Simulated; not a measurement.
# Calculated records

```
! title: WC (Qusongite, P-6m2): phonons and vibrational spectra
! method: DFT PBEsol, scalar-relativistic, plane waves, PAW
! program: unnamed code
! settings of one run: cutoff 420 eV, 15×15×16 k-mesh, 3×3×4 q-mesh, Methfessel-Paxton occupations, smearing width 0.15 eV
! cost: 3 runs, 12 min in all on 4 threads of Arm Neoverse N1, shared host (the runs of this entry)
! notes: The program’s warnings: phonon interpolation lacks quadrupole term. With no gap, or one that is small against the smearing, the frequencies hang on the k mesh and the smearing, most of all near Kohn anomalies. Spin-orbit coupling is left out, which can matter for the heavy elements here. The q mesh stands for a supercell only 8.7 Å across, so branches between the solved wavevectors are rough. These are harmonic frequencies at zero temperature: anharmonic shifts, linewidths and thermal expansion are left out.
! space group after relaxation (within 0.01 Å): P-6m2
! volume per atom: 10.3 Å³
! electronic character: no gap on this mesh
! highest optical mode at the zone centre (no LO-TO term): 622 cm⁻¹
! lowest optical zone-centre mode: 590 cm⁻¹
! lowest mode on the q mesh (acoustic modes at Γ apart): 124 cm⁻¹
! highest frequency on the path or at a solved wavevector: 760 cm⁻¹
! zero-point energy per atom: 79.5 meV
! heat capacity at 300 K: 17.4 J/(mol atoms K)
! vibrational entropy at 300 K: 15.9 J/(mol atoms K)
! Debye temperature (second moment): 897 K
! imaginary modes on the 3×3×4 q mesh: none
CELL_PARAMETERS angstrom
2.89849 0.00000 0.00000
-1.44925 2.51017 0.00000
0.00000 0.00000 2.82729
ATOMIC_POSITIONS crystal
W 0.00000 0.00000 0.00000
C 0.66667 0.33333 0.50000
```

[Logs are printed without paths, hosts, clocks, repeated set-up lines and the standing remarks that a program may print on its own settings, such as how far it seeks lower states.]

[Hosts, paths, dates, database ids (printed as entryN), source tags and the programs' standing remarks are cut or masked in the printed files.]
